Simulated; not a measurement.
# Charge state 0 of Zr_Si in SiC (F-43m)

Wanted: the geometry of Zr_Si at charge 0 in SiC (F-43m), and the states that it brings. We take a cell of 54 host atoms with 1 Si taken out and 1 Zr put in.

Method: plane-wave PAW DFT, r2SCAN; relaxation and single points of a defect supercell.

## Step 1: Set-up

The cell holds 54 atoms: 26 Si, 27 C and 1 Zr. Its edges and angles: a = 9.242 Å, b = 9.242 Å, c = 9.242 Å, α = 60.0°, β = 60.0°, γ = 60.0°. It derives from SiC (space group F-43m). Nearest the centre at fractional (0.333, 0.667, 0.667): Zr35 at 0.00 Å, C30 at 1.89 Å, C34 at 1.89 Å, C36 at 1.89 Å, C18 at 1.89 Å, Si25 at 3.08 Å, Si23 at 3.08 Å, Si13 at 3.08 Å.

The host's dielectric constants go in as inputs: 7.06 for the electrons alone, 10.43 with the ions, computed on the host (DFPT, PBEsol, on the r2SCAN cell), and a cell off the functional's own equilibrium shifts the ionic part.

The cell's shortest repeat is 9.2 Å.

## Step 2: Geometry, r2SCAN

Random displacements of about 0.05 Å break the site symmetry at the start, so that the relaxation can reach a distorted minimum if there is one. Forces are taken on a 2×2×2 shifted mesh.

File q0.relax/input.yaml:

```yaml
crystal:
  lattice:
    - [0.0, 6.53488873, 6.53488873]
    - [6.53488873, 0.0, 6.53488873]
    - [6.53488873, 6.53488873, 0.0]
  atoms:
    - { symbol: Si, position: [0.0, 0.0, 0.0] }
    - { symbol: C, position: [0.08333333, 0.08333333, 0.08333333] }
    - { symbol: Si, position: [0.0, 0.0, 0.33333333] }
    - { symbol: C, position: [0.08333333, 0.08333333, 0.41666667] }
    - { symbol: Si, position: [0.0, 0.0, 0.66666667] }
    - { symbol: C, position: [0.08333333, 0.08333333, 0.75] }
    - { symbol: Si, position: [0.0, 0.33333333, 0.0] }
    - { symbol: C, position: [0.08333333, 0.41666667, 0.08333333] }
    - { symbol: Si, position: [0.0, 0.33333333, 0.33333333] }
    - { symbol: C, position: [0.08333333, 0.41666667, 0.41666667] }
    - { symbol: Si, position: [0.0, 0.33333333, 0.66666667] }
    - { symbol: C, position: [0.08333333, 0.41666667, 0.75] }
    - { symbol: Si, position: [0.0, 0.66666667, 0.0] }
    - { symbol: C, position: [0.08333333, 0.75, 0.08333333] }
    - { symbol: Si, position: [0.0, 0.66666667, 0.33333333] }
    - { symbol: C, position: [0.08333333, 0.75, 0.41666667] }
    - { symbol: Si, position: [0.0, 0.66666667, 0.66666667] }
    - { symbol: C, position: [0.08333333, 0.75, 0.75] }
    - { symbol: Si, position: [0.33333333, 0.0, 0.0] }
    - { symbol: C, position: [0.41666667, 0.08333333, 0.08333333] }
    - { symbol: Si, position: [0.33333333, 0.0, 0.33333333] }
    - { symbol: C, position: [0.41666667, 0.08333333, 0.41666667] }
    - { symbol: Si, position: [0.33333333, 0.0, 0.66666667] }
    - { symbol: C, position: [0.41666667, 0.08333333, 0.75] }
    - { symbol: Si, position: [0.33333333, 0.33333333, 0.0] }
    - { symbol: C, position: [0.41666667, 0.41666667, 0.08333333] }
    - { symbol: Si, position: [0.33333333, 0.33333333, 0.33333333] }
    - { symbol: C, position: [0.41666667, 0.41666667, 0.41666667] }
    - { symbol: Si, position: [0.33333333, 0.33333333, 0.66666667] }
    - { symbol: C, position: [0.41666667, 0.41666667, 0.75] }
    - { symbol: Si, position: [0.33333333, 0.66666667, 0.0] }
    - { symbol: C, position: [0.41666667, 0.75, 0.08333333] }
    - { symbol: Si, position: [0.33333333, 0.66666667, 0.33333333] }
    - { symbol: C, position: [0.41666667, 0.75, 0.41666667] }
    - { symbol: Zr, position: [0.33333333, 0.66666667, 0.66666667] }
    - { symbol: C, position: [0.41666667, 0.75, 0.75] }
    - { symbol: Si, position: [0.66666667, 0.0, 0.0] }
    - { symbol: C, position: [0.75, 0.08333333, 0.08333333] }
    - { symbol: Si, position: [0.66666667, 0.0, 0.33333333] }
    - { symbol: C, position: [0.75, 0.08333333, 0.41666667] }
    - { symbol: Si, position: [0.66666667, 0.0, 0.66666667] }
    - { symbol: C, position: [0.75, 0.08333333, 0.75] }
    - { symbol: Si, position: [0.66666667, 0.33333333, 0.0] }
    - { symbol: C, position: [0.75, 0.41666667, 0.08333333] }
    - { symbol: Si, position: [0.66666667, 0.33333333, 0.33333333] }
    - { symbol: C, position: [0.75, 0.41666667, 0.41666667] }
    - { symbol: Si, position: [0.66666667, 0.33333333, 0.66666667] }
    - { symbol: C, position: [0.75, 0.41666667, 0.75] }
    - { symbol: Si, position: [0.66666667, 0.66666667, 0.0] }
    - { symbol: C, position: [0.75, 0.75, 0.08333333] }
    - { symbol: Si, position: [0.66666667, 0.66666667, 0.33333333] }
    - { symbol: C, position: [0.75, 0.75, 0.41666667] }
    - { symbol: Si, position: [0.66666667, 0.66666667, 0.66666667] }
    - { symbol: C, position: [0.75, 0.75, 0.75] }
  host:
    repeats: [3, 3, 3]
    atoms:
      - { symbol: Si, position: [0.0, 0.0, 0.0] }
      - { symbol: C, position: [0.25, 0.25, 0.25] }
basis:
  ecutwfc: 500
  xc_grid: 2
hamiltonian:
  xc: r2scan
  pseudopotentials: { kind: paw, paw: { folder: soft_1 } }
kpoints:
  mp_grid: { grid: [2, 2, 2], shift: [0.5, 0.5, 0.5] }
scf:
  occupations: { method: fixed }
  max_iter: 100
output:
  forces: true
  charged_corrections:
    epsilon: 7.06
    static_epsilon: 10.43
    defect_position: [0.333333, 0.666667, 0.666667]
relax:
  f_tol: 0.02
  max_steps: 80
  random_displacement: { amplitude: 0.05, seed: 3151 }
checkpoint:
  write: "../q0.relax.run"
  compress: false
  write_wavefunctions: true
  write_every: 100000
```

Launch:

```console
> dft run input.yaml --threads 4 --pin off --max-ram 7536MiB --backend cpu --events-out ev --progress --plain --runs-dir out
```

Numbers of over 12 decimals in the logs are rounded to 6 here.

What it wrote:

```text
[... repeated set-up lines and file paths are left out, and long positions are rounded to six places ...]
Engine: dft, aarch64-unknown-linux-gnu
Pseudopotentials: kind: paw
Pseudopotential: Si, paw, valence charge 4, recommended cutoff 500 eV (meta_gga), soft_1/Si.paw
Pseudopotential: C, paw, valence charge 4, recommended cutoff 500 eV (meta_gga), soft_1/C.paw
Pseudopotential: Zr, paw, valence charge 12, recommended cutoff 500 eV (meta_gga), soft_1/Zr.paw
Functional definition: r2SCAN
  parameter k0 = 0.174
  parameter k1 = 0.065
  parameter a1 = 4.9479
  exchange = r2scan_x(k0 = k0, k1 = k1, a1 = a1)
  correlation = r2scan_c
Crystal: 54 atoms, lattice volume = 558.142 Å³
Basis set: ecut = 500 eV, 14163 PW (Γ), exchange–correlation on 144×144×144 points (8 copies of the dense FFT grid, shifted against one another)
Bands: 166, of which v1, the nominal top of the filled ones, is band 112 counted from 1 (111 counted from 0)
Symmetry: 1 space group operations
k-points: 4 of 8 (time reversal used)
Non-local potential: Si, projectors of the file, l = 0: 2, l = 1: 2, l = 2: 1
Non-local potential: C, projectors of the file, l = 0: 2, l = 1: 2, l = 2: 1
Non-local potential: Zr, projectors of the file, l = 0: 3, l = 1: 2, l = 2: 2, l = 3: 1
PAW form: soft (Blöchl's): semilocal exchange-correlation on the pseudo side does not see the compensation charge
PAW frozen core: Si, regenerated for the run's functional (the file was generated under x = pbe(κ = 0.804, μ = 0.219515), c = pbe(β = 0.066725))
PAW frozen core: C, regenerated for the run's functional (the file was generated under x = pbe(κ = 0.804, μ = 0.219515), c = pbe(β = 0.066725))
PAW frozen core: Zr, regenerated for the run's functional (the file was generated under x = pbe(κ = 0.804, μ = 0.219515), c = pbe(β = 0.066725))
PAW one-centre angular grid: Si, 302 points (default); XC on 160 Gauss nodes
PAW one-centre angular grid: C, 302 points (default); XC on 219 of its mesh's 2255 points in the sphere
PAW one-centre angular grid: Zr, 590 points (default); XC on 160 Gauss nodes
Initial density: superposition of atomic densities (chi_scale 0.1, normalization cell, long waves kept (reshape's long-wave potential 0.16 eV rms))
Initial wavefunctions: pseudopotential atomic-orbital guess
Functional: x = r2scan, c = r2scan; τ floored in thin density (d = 2e-4 eV/Å³)
SCF iter   1: F=—  HF=-27650.513025 eV  |F-HF|=—  |Δ(HF+E_count)|=         —  Δρ=1.37e-1  dr2=1.40e2  dr2_τ=1.48e1  ethr=3.10e-3  ⟨swp⟩=5.0  Hψ=2299  notcnv=0  defer=205
preconditioner: auto → Resta (q_TF=auto, 2.343 Å⁻¹)  ε∞=4.0  [insulator: Δε(μ)=2.655 eV  Ē_g=13.300 eV  n_scr=112 (ndim 8)  ℏωp=23.1 eV  f_vac=0.000  ε∞_Penn≈4.0]
SCF iter   2: F=—  HF=-27615.052265 eV  |F-HF|=—  |Δ(HF+E_count)|=    3.55e1  Δρ=5.13e-2  dr2=1.58e1  dr2_τ=1.44e0  ethr=3.10e-3  ⟨swp⟩=4.8  Hψ=1512  notcnv=0  defer=205
SCF iter   3: F=—  HF=-27615.212057 eV  |F-HF|=—  |Δ(HF+E_count)|=   1.60e-1  Δρ=1.84e-2  dr2=1.28e0  dr2_τ=4.96e-2  ethr=3.10e-3  ⟨swp⟩=3.0  Hψ=1129  notcnv=0  defer=200
SCF iter   4: F=—  HF=-27615.481234 eV  |F-HF|=—  |Δ(HF+E_count)|=   2.69e-1  Δρ=2.95e-3  dr2=5.79e-2  dr2_τ=1.06e-2  ethr=5.72e-4  ⟨swp⟩=3.0  Hψ=1100  notcnv=0  defer=204
SCF iter   5: F=—  HF=-27615.474842 eV  |F-HF|=—  |Δ(HF+E_count)|=   6.39e-3  Δρ=7.71e-4  dr2=2.26e-3  dr2_τ=2.79e-4  ethr=2.58e-5  ⟨swp⟩=3.0  Hψ=937  notcnv=0  defer=208
SCF iter   6: F=—  HF=-27615.475512 eV  |F-HF|=—  |Δ(HF+E_count)|=   6.70e-4  Δρ=1.75e-4  dr2=1.71e-4  dr2_τ=2.47e-5  ethr=1.01e-6  ⟨swp⟩=2.0  Hψ=996  notcnv=0  defer=208
SCF iter   7: F=—  HF=-27615.475514 eV  |F-HF|=—  |Δ(HF+E_count)|=   2.49e-6  Δρ=4.74e-5  dr2=1.20e-5  dr2_τ=1.25e-6  ethr=7.63e-8  ⟨swp⟩=2.0  Hψ=910  notcnv=0  defer=208
SCF iter   8: F=-27615.475514 eV  HF=-27615.475514 eV  |F-HF|=1.29e-7  |Δ(HF+E_count)|=   3.19e-7  Δρ=1.01e-5  dr2=5.78e-7  dr2_τ=8.93e-8  ethr=4.46e-9  ⟨swp⟩=4.0  Hψ=1900  notcnv=0
SCF 1 converged in 8 iterations: F = -27615.475514 eV  dr2 = 5.78e-7
  greatest PAW one-centre occupation: 1.008 electrons in one spin orbital (limit 2), on the Zr atom at site 34 (counted from 0), in its partial waves of l = 0
relax step   1: F+E_penalty+E_count = -27615.47551396 eV  Δ(F+E_penalty+E_count) = +0.000e0 eV  max|allowed force component| = 5.293e0 eV/Å  Δτ_max = 0.0000 Å  (8 SCF iters, dr2 threshold 1.00e-5 eV, accepted)
[... the SCF cycles and remarks between the steps are left out from here to the last step ...]
relax step   2: F+E_penalty+E_count = -27619.04546345 eV  Δ(F+E_penalty+E_count) = -3.570e0 eV  max|allowed force component| = 1.401e0 eV/Å  Δτ_max = 0.1862 Å  (6 SCF iters, dr2 threshold 1.00e-4 eV, accepted)
relax step   3: F+E_penalty+E_count = -27619.56352281 eV  Δ(F+E_penalty+E_count) = -5.181e-1 eV  max|allowed force component| = 1.576e-1 eV/Å  Δτ_max = 0.0490 Å  (5 SCF iters, dr2 threshold 1.00e-4 eV, accepted)
relax step   4: F+E_penalty+E_count = -27619.57124540 eV  Δ(F+E_penalty+E_count) = -7.723e-3 eV  max|allowed force component| = 8.914e-3 eV/Å  Δτ_max = 0.0058 Å  (5 SCF iters, dr2 threshold 1.55e-6 eV, accepted)
iter 1 solved again at ethr=1.53e-10 eV; its pass at ethr=3.10e-3 eV (dr2=3.43e-7 eV) is discarded
SCF iter   1: F=—  HF=-27619.571245 eV  |F-HF|=—  |Δ(HF+E_count)|=         —  Δρ=7.59e-6  dr2=3.43e-7  dr2_τ=4.89e-8  ethr=1.53e-10  ⟨swp⟩=1.0  Hψ=1564  notcnv=0  defer=207
SCF iter   2: F=-27619.571246 eV  HF=-27619.571245 eV  |F-HF|=2.92e-8  |Δ(HF+E_count)|=   4.73e-9  Δρ=3.48e-6  dr2=6.01e-8  dr2_τ=4.53e-9  ethr=4.46e-11  ⟨swp⟩=3.0  Hψ=2261  notcnv=0
SCF 5 converged in 2 iterations: F = -27619.571246 eV  dr2 = 6.01e-8
relax step   5: F+E_penalty+E_count = -27619.57124551 eV  Δ(F+E_penalty+E_count) = -1.151e-7 eV  max|allowed force component| = 8.853e-3 eV/Å  Δτ_max = 0.0000 Å  (2 SCF iters, accepted)
NSCF: frozen V_eff on 4 k-points
the band table was solved once a step of the walk had ended and its energy, with any forces and stress, was formed, with the checks that follow a solve (3838 applications of the Hamiltonian). They found nothing against the state; [...]
iter 1 solved again at ethr=2.67e-11 eV; its pass at ethr=3.10e-3 eV (dr2=5.99e-8 eV) is discarded
SCF iter   1: F=—  HF=-27619.571245 eV  |F-HF|=—  |Δ(HF+E_count)|=         —  Δρ=3.48e-6  dr2=6.00e-8  dr2_τ=4.54e-9  ethr=2.67e-11  ⟨swp⟩=1.0  Hψ=1844  notcnv=0
SCF iter   2: F=-27619.571246 eV  HF=-27619.571246 eV  |F-HF|=1.32e-8  |Δ(HF+E_count)|=   2.17e-8  Δρ=2.18e-6  dr2=2.40e-8  dr2_τ=4.90e-10  ethr=2.67e-11  ⟨swp⟩=3.0  Hψ=1540  notcnv=0
SCF 6 converged in 2 iterations: F = -27619.571246 eV  dr2 = 2.40e-8
NSCF: frozen V_eff on 4 k-points
the band table was solved once a step of the walk had ended and its energy, with any forces and stress, was formed, with the checks that follow a solve (2487 applications of the Hamiltonian). They found nothing against the state; [...]
SCF converged after 2 iterations
Free energy (F): -27619.571246 eV
Harris-Foulkes:  -27619.571246 eV  (|F-HF|=1.32e-8)
Internal energy: -27619.571246 eV  (E = F + TS)
E sigma→0 (E₀):  -27619.571246 eV
Fermi energy:    9.585407 eV
--- Per-component energies (eV) ---
  E_band       = 600.939032
  E_kinetic    = 3909.259069
  E_local      = -3410.493740  (includes V_loc(G=0)·N_el)
  E_nonlocal   = 1245.981845
  E_hartree    = 1194.881820
  E_xc         = -2841.774592
  E_vxc        = -3341.462280  (∫ρ·V_xc dr)
  E_paw        = -19203.165942  (= ΣΔE_a)
  E_vpaw       = -350.259298  (= ΣTr[D̂ρ^β])
  E_aug_tail   = 0.000368  (compensation charges beyond the density's cutoff)
  E_vtau       = 158.149172  (kinetic-family band-sum trace: ∫τ·v_τ [+ j·A + Jᵃ·Aᵃ] dr)
  E_ewald      = -8511.439176
  E_core_change = -2.820897  (= ΣΔE_core)
  E_smearing   = -0.000000  (= −TS)
  E_closure    = -0.000000  (closes the sum)
  Σ components = -27619.571246   (vs F -27619.571246, Δ=0.00e0)
--- Forces (eV/Å), atoms counted from 1 ---
  atom   1  Si    -0.00175737     0.00005255     0.00015012
  atom   2  C      0.00048658     0.00096598    -0.00119752
  [... 2 atoms left out ...]
  atom   5  Si     0.00181014    -0.00356075     0.00189083
  [... 7 atoms left out ...]
  atom  13  Si     0.00282673    -0.00316420    -0.00347243
  [... 4 atoms left out ...]
  atom  18  C      0.00082143    -0.00291940    -0.00254146
  [... 4 atoms left out ...]
  atom  23  Si    -0.00325731    -0.00312144    -0.00036058
  [... 6 atoms left out ...]
  atom  30  C     -0.00346283    -0.00023506    -0.00327528
  atom  31  Si    -0.00098355    -0.00021313     0.00047536
  [... 2 atoms left out ...]
  atom  34  C     -0.00270337    -0.00068028    -0.00016446
  atom  35  Zr     0.00748977     0.00882869     0.00466849
  atom  36  C      0.00072540     0.00137849     0.00186366
  [... 16 atoms left out ...]
  atom  53  Si     0.00063584    -0.00261834    -0.00068560
  [... 1 atom left out ...]
  max |Σ_I F_I| component: 2.00e-3 eV/Å
--- Band table (eV) ---
  k-point 0: bands = ["-39.0182", "-16.6763", "-16.6762", "-16.6746", [... 158 left out ...] "18.2924", "18.4695", "18.4697", "18.6387"]
  k-point 1: bands = ["-39.0182", "-16.6763", "-16.6762", "-16.6746", [... 158 left out ...] "18.3342", "18.3524", "18.3900", "18.4680"]
  [... further k-points left out ...]
--- Relaxed structure (5 steps of the walk, 5 accepted, 0 SCFs on fresh bases) ---
  F+E_penalty+E_count = -27619.57124551 eV   max|allowed force component| = 8.853e-3 eV/Å
  atoms:
    - { symbol: Si, position: [-9.981243385000162e-5, 0.001200, -0.000504] }
    - { symbol: C, position: [0.083320, 0.084533, 0.082830] }
    [... 2 atoms left out ...]
    - { symbol: Si, position: [-0.003866, 0.003621, 0.666842] }
    [... 7 atoms left out ...]
    - { symbol: Si, position: [-0.003847, 0.668499, 0.001965] }
    [... 4 atoms left out ...]
    - { symbol: C, position: [0.056595, 0.760073, 0.758410] }
    [... 4 atoms left out ...]
    - { symbol: Si, position: [0.333945, 0.003719, 0.666906] }
    [... 6 atoms left out ...]
    - { symbol: C, position: [0.425435, 0.391271, 0.758405] }
    - { symbol: Si, position: [0.333936, 0.668598, 0.002020] }
    [... 2 atoms left out ...]
    - { symbol: C, position: [0.425444, 0.760100, 0.389539] }
    - { symbol: Zr, position: [0.333358, 0.668040, 0.666294] }
    - { symbol: C, position: [0.425607, 0.760254, 0.758554] }
    [... 16 atoms left out ...]
    - { symbol: Si, position: [0.669082, 0.668570, 0.666898] }
    [... 1 atom left out ...]
```

Run time: 2.2 min. Hardware: 4 threads of Arm Neoverse V1, shared host; peak memory 2.8 GiB.

The steps of the relaxation:

| step | energy less that of the first step (eV) | largest force component (eV/Å) |
| --- | --- | --- |
| 1 | 0.0000 | 5.2934 |
| 2 | -3.5699 | 1.4008 |
| 3 | -4.0880 | 0.1576 |
| 4 | -4.0957 | 0.0089 |
| 5 | -4.0957 | 0.0089 |

The atoms that moved most (Å, from the sites as typed, ahead of the random displacement, the mean shift of all atoms taken out):

```csv
atom,dx,dy,dz,length
C36,0.118,0.118,0.118,0.204
C34,-0.116,-0.116,0.116,0.201
C18,0.116,-0.116,-0.116,0.201
C30,-0.116,0.116,-0.116,0.201
Si23,0.021,0.009,0.021,0.031
Si53,0.009,0.021,0.021,0.031
Si31,0.021,0.021,0.009,0.031
Si5,0.020,-0.021,-0.009,0.030
```

The largest force component ends at 0.0089 eV/Å, within the tolerance of 0.02 eV/Å. The energy fell by 4.10 eV, counted from the randomly displaced start.

Neighbours of Zr35 at the end:

| atom | distance (Å) |
| --- | --- |
| C36 | 2.088 |
| C34 | 2.088 |
| C18 | 2.088 |
| C30 | 2.088 |
| Si23 | 3.108 |
| Si53 | 3.108 |
| Si31 | 3.108 |
| Si21 | 3.109 |
| Si5 | 3.109 |
| Si51 | 3.109 |
| Si47 | 3.109 |
| Si13 | 3.109 |
| Si25 | 3.109 |
| Si33 | 3.111 |
| Si29 | 3.111 |
| Si17 | 3.111 |

(Continued in part 2 of 2.)

[Logs are printed without paths, hosts, clocks, repeated set-up lines and the standing remarks that a program may print on its own settings, such as how far it seeks lower states.]

[Hosts, paths, dates, database ids (printed as entryN), source tags and the programs' standing remarks are cut or masked in the printed files.]

[A defect's name tells the site on which it was built; relaxed atoms can leave that site.]

[For some hosts the program warned that the k-mesh of the response run may be too coarse for force constants and the static dielectric constant; such warnings are not shown here.]
